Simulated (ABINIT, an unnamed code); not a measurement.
Planning a run of ABINIT 10.8.3 on CsNbN2 (Fd-3m). The input:

```
acell 3*1.0 Angstrom
rprim 
  -0.000000000000 4.481159291200 4.481159291200
  4.481159291200 -0.000000000000 4.481159291200
  4.481159291200 4.481159291200 -0.000000000000
ntypat 3
znucl 55 41 7
natom 8
typat 1 1 2 2 3 3 3 3
xred 
  0.250000000000 0.250000000000 0.250000000000
  0.000000000000 0.000000000000 -0.000000000000
  0.750000000000 0.750000000000 0.750000000000
  0.500000000000 0.500000000000 0.500000000000
  0.625000000000 0.625000000000 0.625000000000
  0.125000000000 0.625000000000 0.625000000000
  0.625000000000 0.125000000000 0.625000000000
  0.625000000000 0.625000000000 0.125000000000
pp_dirpath "pseudos"
pseudos "Cs.upf, Nb.upf, N.upf"
ecut 37
ngkpt 2 2 2
nshiftk 1
shiftk 0 0 0
kptopt 1
chksymbreak 0
istwfk *1
occopt 1
irdwfk 1
optdriver 3
nband 506
ecuteps 8
inclvkb 2
awtr 1
symchi 1
indata_prefix "in"
outdata_prefix "out"
tmpdata_prefix "tmp"
```

```sh
OMP_NUM_THREADS=1 mpirun -n 4 abinit run.abi > log
```

**Question.** Estimate wall time and host memory on 4 MPI ranks of Intel Xeon Platinum 8259CL at 2.50GHz (Skylake/Cascade Lake), shared host.

It took 13 min; on shared hardware allow 6.6 min to 26 min. Peak host memory was 4.8 GiB.

[Paths, hosts, dates, memory and timing lines, banners, echoed tables and standing remarks are left out of the program output.]

[Logs are printed without paths, hosts, clocks, repeated set-up lines and the standing remarks that a program may print on its own settings, such as how far it seeks lower states.]

[Runs of the session that timed out or met a known fault of the program may be left out.]

[Hosts, paths, dates, database ids (printed as entryN), source tags and the programs' standing remarks are cut or masked in the printed files.]

[G0W0 gaps are taken among the corrected bands and points alone; a level outside them can change the order at an edge.]

[Where the unnamed code stands beside ABINIT at settings called matched, ABINIT's density can come from a denser mesh and the files from another edition; pairs whose starting gaps differed by over 0.03 eV were left out, so agreement reads better than it is.]
